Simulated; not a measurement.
## Collinear magnetic orders of SrMn2As2

Aim: find out whether SrMn2As2 carries moments, and which collinear order costs least.

Calculated with an electronic-structure code; LDA; plane-wave spin-polarised DFT, collinear, default PAW files, self-consistent single point.

**What experiment says.**

“Antiferromagnetism in trigonal SrMn2As2 and CaMn2As2 single crystals” (2016, arxiv:1605.02052) quotes from earlier work for SrMn2As2, trigonal CaAl2Si2-type (companion study): moment (ordered moment per Mn, collinear AFM in ab plane) 3.6 μB [quoted from a companion neutron diffraction study].

Report form: the programs' logs are mostly left out.

In doubt: couplings from runs with rigid moments are approximate, which bears on exchange couplings and what follows from them.

### 1. Set-up

The structure is trigonal, space group P-3m1 (No. 164). Conventional cell: a = 4.076 Å, b = 4.076 Å, c = 7.351 Å, α = 90.00°, β = 90.00°, γ = 120.00°. Nearest to Sr lie 6 As at 3.14 Å. Mn has 4 As at 2.43 to 2.48 Å nearest. Nearest to As lie 4 Mn at 2.43 to 2.48 Å and 3 Sr at 3.14 Å. Farther neighbours are not listed.

### 2. Order 1, typed as ferro ++

The density is converged from the given moments; the state reached depends on that start.

All moments start parallel, the simplest order.

input.yaml

```yaml
crystal:
  lattice:
    - [4.0763099881, 0.0, 0.0]
    - [-2.0381549941, 3.5301880034, 0.0]
    - [0.0, 0.0, 7.351467]
  atoms:
    - { symbol: Sr, position: [0.0, 0.0, 0.0] }
    - { symbol: Mn, position: [0.66666667, 0.33333333, 0.387683], spin: 3.5 }
    - { symbol: Mn, position: [0.33333333, 0.66666667, 0.612317], spin: 3.5 }
    - { symbol: As, position: [0.66666667, 0.33333333, 0.717957] }
    - { symbol: As, position: [0.33333333, 0.66666667, 0.282043] }
magnetization:
  spin_polarized: true
kpoints:
  mp_grid: { grid: [12, 12, 6] }
hamiltonian:
  xc: lda
scf:
  occupations: { method: fermi_dirac, width: 0.15 }
  lower_state_search: "off"
checkpoint:
  write: ground.run
  compress: false
  write_wavefunctions: false
  write_every: 100000
output:
  write_density: true
  write_potential: true
  elf: true
  volumetric_format: npy
```

The run is started by

```sh
> dft run input.yaml --threads 4 --pin off --max-ram 8192MiB --backend cpu --events-out ev --progress --plain --runs-dir out
```

The job ended after 24 s (4 threads of Arm Neoverse V1, shared host; peak memory 0.91 GiB).

Site moment by atom:

```tsv
atom	site moment (μB)
Sr1	0.00
Mn2	2.56
Mn3	2.56
As4	-0.08
As5	-0.08
```

The run ends ferromagnetic, with moments up to 2.56 μB.

Spin density in the ac plane at fractional y = 0.333, with atoms of Mn and As within 0.2 Å of it.

Ten even steps from '_' (0.0 e/Å³) to '@' (4.7 e/Å³), each cell a mean:
```
____________________________
____________________________
____________________________
____________________________
____________________________
____________________________
____________________________
____________________________
____________________________
____________________________
____________________________
____________________________
________________......______
______________..==##++..____
______________..++@@##::____
________________::==--..____
__________________....______
____________________________
____________________________
____________________________
____________________________
____________________________
____________________________
____________________________
```
Columns run along a (4.1 Å), rows up along c (7.4 Å). Atoms in or near the plane, at fractional coordinates: Mn at (0.67, 0.39), As at (0.67, 0.72).

Valence density in the ac plane at fractional y = 0.333, with atoms of Mn and As within 0.2 Å of it. It is the smooth field of the valence electrons, not physical close to the nuclei.

Ten steps, logarithmic in the rise over the least value, from '0' (0 e/Å³) to '9' (29 e/Å³), each cell a mean:
```
00000000000000
00000000000000
00000000111100
00000011222110
00000012455311
00000124788521
10000124899621
10000124787521
00000112454311
00000011222111
00000011111110
00000011222110
00000012565310
00000024788621
00000125898621
11111124787521
11111112454311
11111001111110
00110000000000
00000000000000
00000000000000
00000000000000
00000000000000
00110000000000
```
Columns run along a (4.1 Å), rows up along c (7.4 Å). Atoms in or near the plane, at fractional coordinates: Mn at (0.67, 0.39), As at (0.67, 0.72).

ELF in the ac plane at fractional y = 0.333, with atoms of Mn and As within 0.2 Å of it. It is the smooth field of the valence electrons, not physical close to the nuclei.

Values, 24 rows by 14 columns, each cell a mean:
```
0.10 0.21 0.30 0.25 0.13 0.07 0.08 0.17 0.32 0.38 0.34 0.23 0.09 0.06
0.08 0.11 0.16 0.14 0.08 0.08 0.19 0.39 0.57 0.62 0.59 0.48 0.24 0.10
0.11 0.07 0.07 0.07 0.10 0.20 0.47 0.66 0.73 0.74 0.74 0.70 0.53 0.30
0.27 0.14 0.09 0.11 0.22 0.43 0.66 0.71 0.71 0.71 0.71 0.71 0.68 0.54
0.46 0.27 0.18 0.22 0.41 0.60 0.69 0.68 0.59 0.52 0.57 0.65 0.69 0.66
0.52 0.33 0.23 0.27 0.47 0.64 0.67 0.60 0.33 0.23 0.29 0.50 0.66 0.67
0.50 0.30 0.21 0.25 0.44 0.61 0.65 0.53 0.22 0.22 0.19 0.40 0.64 0.65
0.40 0.23 0.16 0.18 0.35 0.55 0.63 0.57 0.32 0.22 0.28 0.49 0.63 0.61
0.30 0.16 0.12 0.14 0.25 0.46 0.61 0.62 0.55 0.49 0.53 0.60 0.62 0.54
0.23 0.14 0.10 0.12 0.20 0.36 0.54 0.59 0.60 0.60 0.60 0.60 0.56 0.44
0.23 0.15 0.12 0.13 0.21 0.31 0.41 0.43 0.41 0.40 0.40 0.42 0.42 0.36
0.26 0.21 0.18 0.19 0.25 0.28 0.24 0.19 0.20 0.22 0.21 0.19 0.22 0.27
0.27 0.27 0.26 0.27 0.27 0.23 0.17 0.23 0.41 0.49 0.44 0.30 0.17 0.20
0.28 0.36 0.39 0.38 0.31 0.20 0.18 0.40 0.72 0.82 0.76 0.54 0.21 0.16
0.34 0.45 0.49 0.48 0.38 0.22 0.19 0.44 0.78 0.88 0.82 0.60 0.23 0.17
0.46 0.54 0.56 0.55 0.49 0.32 0.19 0.36 0.65 0.76 0.69 0.48 0.21 0.23
0.54 0.59 0.59 0.59 0.56 0.43 0.22 0.22 0.36 0.43 0.38 0.27 0.20 0.34
0.59 0.61 0.61 0.61 0.60 0.52 0.31 0.19 0.14 0.15 0.14 0.16 0.27 0.44
0.56 0.58 0.58 0.58 0.57 0.51 0.38 0.27 0.17 0.15 0.16 0.22 0.35 0.46
0.40 0.40 0.40 0.40 0.40 0.39 0.35 0.30 0.24 0.22 0.24 0.28 0.34 0.38
0.17 0.16 0.15 0.15 0.16 0.18 0.21 0.23 0.24 0.24 0.24 0.24 0.22 0.19
0.08 0.09 0.10 0.10 0.08 0.08 0.10 0.13 0.17 0.19 0.18 0.15 0.11 0.08
0.09 0.16 0.21 0.19 0.11 0.06 0.05 0.07 0.12 0.14 0.12 0.09 0.05 0.05
0.12 0.24 0.33 0.29 0.15 0.07 0.05 0.07 0.13 0.17 0.15 0.10 0.05 0.05
```
Columns run along a (4.1 Å), rows up along c (7.4 Å). Atoms in or near the plane, at fractional coordinates: Mn at (0.67, 0.39), As at (0.67, 0.72).

### 3. Start 2: antiferro +−

Now an order with opposed moments, at the same cutoff and smearing.

input.yaml, the sections that differ from step 2:

```yaml
crystal:
  lattice:
    - [4.0763099881, 0.0, 0.0]
    - [-2.0381549941, 3.5301880034, 0.0]
    - [0.0, 0.0, 7.351467]
  atoms:
    - { symbol: Sr, position: [0.0, 0.0, 0.0] }
    - { symbol: Mn, position: [0.66666667, 0.33333333, 0.387683], spin: 3.5 }
    - { symbol: Mn, position: [0.33333333, 0.66666667, 0.612317], spin: -3.5 }
    - { symbol: As, position: [0.66666667, 0.33333333, 0.717957] }
    - { symbol: As, position: [0.33333333, 0.66666667, 0.282043] }
# magnetization, kpoints, hamiltonian, scf, checkpoint: as in step 2
# output: removed
```

The job ended after 39 s (4 threads; peak memory 0.92 GiB).

Site moment by atom:

```tsv
atom	site moment (μB)
Sr1	0.00
Mn2	3.07
Mn3	-3.07
As4	0.02
As5	-0.02
```

The run ends antiferromagnetic, with moments up to 3.07 μB, 69.4 meV an atom below the first run in free energy.

### 4. Order 3, typed as antiferro q=(0,1/2,0) +−−+

Wavevectors q are in fractions of the reciprocal vectors of the first cell as typed.

The cell is doubled to 10 atoms to hold this order.

input.yaml, the sections that differ from step 3:

```yaml
crystal:
  lattice:
    - [4.0763099881, 0.0, 0.0]
    - [-4.0763099882, 7.0603760068, 0.0]
    - [0.0, 0.0, 7.351467]
  atoms:
    - { symbol: Sr, position: [0.0, 0.0, 0.0] }
    - { symbol: Sr, position: [0.0, 0.5, 0.0] }
    - { symbol: Mn, position: [0.66666667, 0.166666665, 0.387683], spin: 3.5 }
    - { symbol: Mn, position: [0.66666667, 0.666666665, 0.387683], spin: -3.5 }
    - { symbol: Mn, position: [0.33333333, 0.333333335, 0.612317], spin: -3.5 }
    - { symbol: Mn, position: [0.33333333, 0.833333335, 0.612317], spin: 3.5 }
    - { symbol: As, position: [0.66666667, 0.166666665, 0.717957] }
    - { symbol: As, position: [0.66666667, 0.666666665, 0.717957] }
    - { symbol: As, position: [0.33333333, 0.333333335, 0.282043] }
    - { symbol: As, position: [0.33333333, 0.833333335, 0.282043] }
kpoints:
  mp_grid: { grid: [12, 6, 6] }
# magnetization, hamiltonian, scf, checkpoint: as in step 3
```

It took 56 s on 4 threads; peak memory 2.8 GiB; 3.6 min of CPU time.

Site moment by atom:

```tsv
atom	site moment (μB)
Sr1	0.00
Sr2	0.00
Mn3	3.03
Mn4	-3.03
Mn5	-3.03
Mn6	3.03
As7	0.00
As8	0.00
As9	0.00
As10	0.00
```

The run ends antiferromagnetic, with moments up to 3.03 μB, 38.0 meV an atom below the first run in free energy.

### 5. Start 4: antiferro q=(0,0,1/2) +−+−

A self-consistent run from these starting moments shows which magnetic state they lead to.

The cell is doubled to 10 atoms to hold this order.

This run holds the same structure in another cell (b 8.153 → 4.076 Å, c 7.351 → 14.703 Å).

input.yaml, the sections that differ from step 4:

```yaml
crystal:
  lattice:
    - [4.0763099881, 0.0, 0.0]
    - [-2.0381549941, 3.5301880034, 0.0]
    - [0.0, 0.0, 14.702934]
  atoms:
    - { symbol: Sr, position: [0.0, 0.0, 0.0] }
    - { symbol: Sr, position: [0.0, 0.0, 0.5] }
    - { symbol: Mn, position: [0.66666667, 0.33333333, 0.1938415], spin: 3.5 }
    - { symbol: Mn, position: [0.66666667, 0.33333333, 0.6938415], spin: -3.5 }
    - { symbol: Mn, position: [0.33333333, 0.66666667, 0.3061585], spin: 3.5 }
    - { symbol: Mn, position: [0.33333333, 0.66666667, 0.8061585], spin: -3.5 }
    - { symbol: As, position: [0.66666667, 0.33333333, 0.3589785] }
    - { symbol: As, position: [0.66666667, 0.33333333, 0.8589785] }
    - { symbol: As, position: [0.33333333, 0.66666667, 0.1410215] }
    - { symbol: As, position: [0.33333333, 0.66666667, 0.6410215] }
kpoints:
  mp_grid: { grid: [12, 12, 3] }
# magnetization, hamiltonian, scf, checkpoint: as in step 4
```

Elapsed: 21 s, on 4 threads; peak memory 1.5 GiB.

The run ends antiferromagnetic, with moments up to 2.59 μB, 5.66 meV an atom below the first run in free energy.

### 6. Run 5 (antiferro q=(0,1/2,1/2) +−−+)

The cell is doubled to 10 atoms to hold this order.

This run holds the same structure in another cell (b 4.076 → 8.153 Å, c 14.703 → 8.406 Å, α 90.0 → 61.0°, β 90.0 → 104.0°).

input.yaml, the sections that differ from step 5:

```yaml
crystal:
  lattice:
    - [4.0763099881, 0.0, 0.0]
    - [-4.0763099882, 7.0603760068, 0.0]
    - [-2.0381549941, 3.5301880034, 7.351467]
  atoms:
    - { symbol: Sr, position: [0.0, 0.0, 0.0] }
    - { symbol: Sr, position: [0.0, 0.5, 0.0] }
    - { symbol: Mn, position: [0.66666667, 0.972825165, 0.387683], spin: 3.5 }
    - { symbol: Mn, position: [0.66666667, 0.472825165, 0.387683], spin: -3.5 }
    - { symbol: Mn, position: [0.33333333, 0.027174835, 0.612317], spin: -3.5 }
    - { symbol: Mn, position: [0.33333333, 0.527174835, 0.612317], spin: 3.5 }
    - { symbol: As, position: [0.66666667, 0.807688165, 0.717957] }
    - { symbol: As, position: [0.66666667, 0.307688165, 0.717957] }
    - { symbol: As, position: [0.33333333, 0.192311835, 0.282043] }
    - { symbol: As, position: [0.33333333, 0.692311835, 0.282043] }
kpoints:
  mp_grid: { grid: [12, 12, 12] }
# magnetization, hamiltonian, scf, checkpoint: as in step 5
```

Elapsed: 3.8 min, on 4 threads; peak memory 6.9 GiB.

The run ends antiferromagnetic, with moments up to 3.04 μB, 39.4 meV an atom below the first run in free energy.

### 7. Start 6: antiferro q=(0,0,1/2) +−−+

This order needs a doubled cell of 10 atoms.

input.yaml, the sections that differ from step 6:

```yaml
crystal:
  lattice:
    - [4.0763099881, 0.0, 0.0]
    - [-2.0381549941, 3.5301880034, 0.0]
    - [0.0, 0.0, 14.702934]
  atoms:
    - { symbol: Sr, position: [0.0, 0.0, 0.0] }
    - { symbol: Sr, position: [0.0, 0.0, 0.5] }
    - { symbol: Mn, position: [0.66666667, 0.33333333, 0.1938415], spin: 3.5 }
    - { symbol: Mn, position: [0.66666667, 0.33333333, 0.6938415], spin: -3.5 }
    - { symbol: Mn, position: [0.33333333, 0.66666667, 0.3061585], spin: -3.5 }
    - { symbol: Mn, position: [0.33333333, 0.66666667, 0.8061585], spin: 3.5 }
    - { symbol: As, position: [0.66666667, 0.33333333, 0.3589785] }
    - { symbol: As, position: [0.66666667, 0.33333333, 0.8589785] }
    - { symbol: As, position: [0.33333333, 0.66666667, 0.1410215] }
    - { symbol: As, position: [0.33333333, 0.66666667, 0.6410215] }
kpoints:
  mp_grid: { grid: [12, 12, 3] }
# magnetization, hamiltonian, scf, checkpoint: as in step 6
```

Wall time 21 s (4 threads); peak memory 1.5 GiB; 76 s of CPU time.

The run ends antiferromagnetic, with moments up to 3.07 μB, 65.7 meV an atom below the first run in free energy.

### 8. Energies of the orders

Lowest of the starts tried; no proof of the ground state. Ranking, by row:

```tsv
typed order	final state	order kept	energy over the lowest (meV an atom)	energy (meV a magnetic atom)	largest moment (μB)	net moment (μB a cell)	atoms
antiferro +-	antiferromagnetic	yes	0	0	3.071	0	5
antiferro q=(0,0,1/2) +--+	antiferromagnetic	yes	3.726	9.314	3.075	0	10
antiferro q=(0,1/2,1/2) +--+	antiferromagnetic	yes	29.99	74.98	3.037	0	10
antiferro q=(0,1/2,0) +--+	antiferromagnetic	yes	31.41	78.54	3.028	0	10
antiferro q=(0,0,1/2) +-+-	antiferromagnetic	yes	63.77	159.4	2.587	0	10
ferro ++	ferromagnetic	yes	69.43	173.6	2.562	5.416	5
```

### 9. Against a Heisenberg model

Couplings from a run on the lowest state (rigid moments), the nearest shells, then any above a tenth of the largest J:

```tsv
pair	distance (Å)	mean J (meV)	range within the shell (meV)
Mn–Mn	2.88	-33.8	0
Mn–Mn	4.08	-3.66	0
Mn–Mn	4.99	0.146	0
Mn–Mn	6.17	-0.496	0
Mn–Mn	6.44	0.321	0
Mn–Mn	7.06	-0.115	0
Mn–Mn	7.35	-0.257	0
Mn–Mn	7.39	-0.799	0
```

With E = −Σ J e·e over ordered pairs, summed pair by pair out to 11.74 Å, the orders cost (meV a magnetic atom):

```tsv
typed order	self-consistent	from the couplings
antiferro +-	0.0	0.0
antiferro q=(0,0,1/2) +--+	9.3	8.7
antiferro q=(0,1/2,1/2) +--+	75.0	38.6
antiferro q=(0,1/2,0) +--+	78.5	41.2
antiferro q=(0,0,1/2) +-+-	159.4	194.6
ferro ++	173.6	204.9
```

### 10. Summary of results

| Property | Result |
| --- | --- |
| lowest state found | antiferromagnetic (typed antiferro +−) |
| largest site moment in that state | 3.07 μB |
| net moment a cell in that state | 0 μB |
| next state | antiferromagnetic, 9.31 meV a magnetic atom higher |

**Reading.** Of the runs that finished, the antiferromagnetic state from the start «antiferro +−» lies lowest, with moments up to 3.07 μB, 9.3 meV a magnetic atom below the next, another antiferromagnetic state. The couplings rank the orders as the self-consistent runs do; the largest miss is 37.3 meV, on an order at 78.5 meV.

To bear in mind: The k meshes of the cells are not all equivalent, which blurs small differences. Only free energies at a smearing of 0.15 eV are compared; with states at the Fermi level the differences shift at zero width. Only 6 distinct collinear end states were compared; further patterns, canted and longer-period orders are not in the ranking. Computed site moments are spin alone, inside a sphere; measured ones hold the orbital part as well. The cell is a computed entry of a database, at its computed volume; whether it is the phase that this substance takes at low temperature was not checked, so the results belong to this structure alone. The program's own search for lower states was off in the run that this rests on.

Computed beside measured:

| quantity | measured | LDA |
| --- | --- | --- |
| moment (Mn) (μB) | 3.6 | 3.07 (-14.7 %) |

Measured values from arxiv:1605.02052 (2016).

**Verdict.** The moment is off by -14.7 %. No cell relaxation is part of this session.

[Logs and program files are shortened in this print: banners, set-up blocks, solver, clock and traceback lines can be left out without a mark of their own.]

[Logs are printed without paths, hosts, clocks, repeated set-up lines and the standing remarks that a program may print on its own settings, such as how far it seeks lower states.]

[Hosts, paths, dates, database ids (printed as entryN), source tags and the programs' standing remarks are cut or masked in the printed files.]

[Where a cell is said to come from a database of computed structures, the database is the Materials Project.]
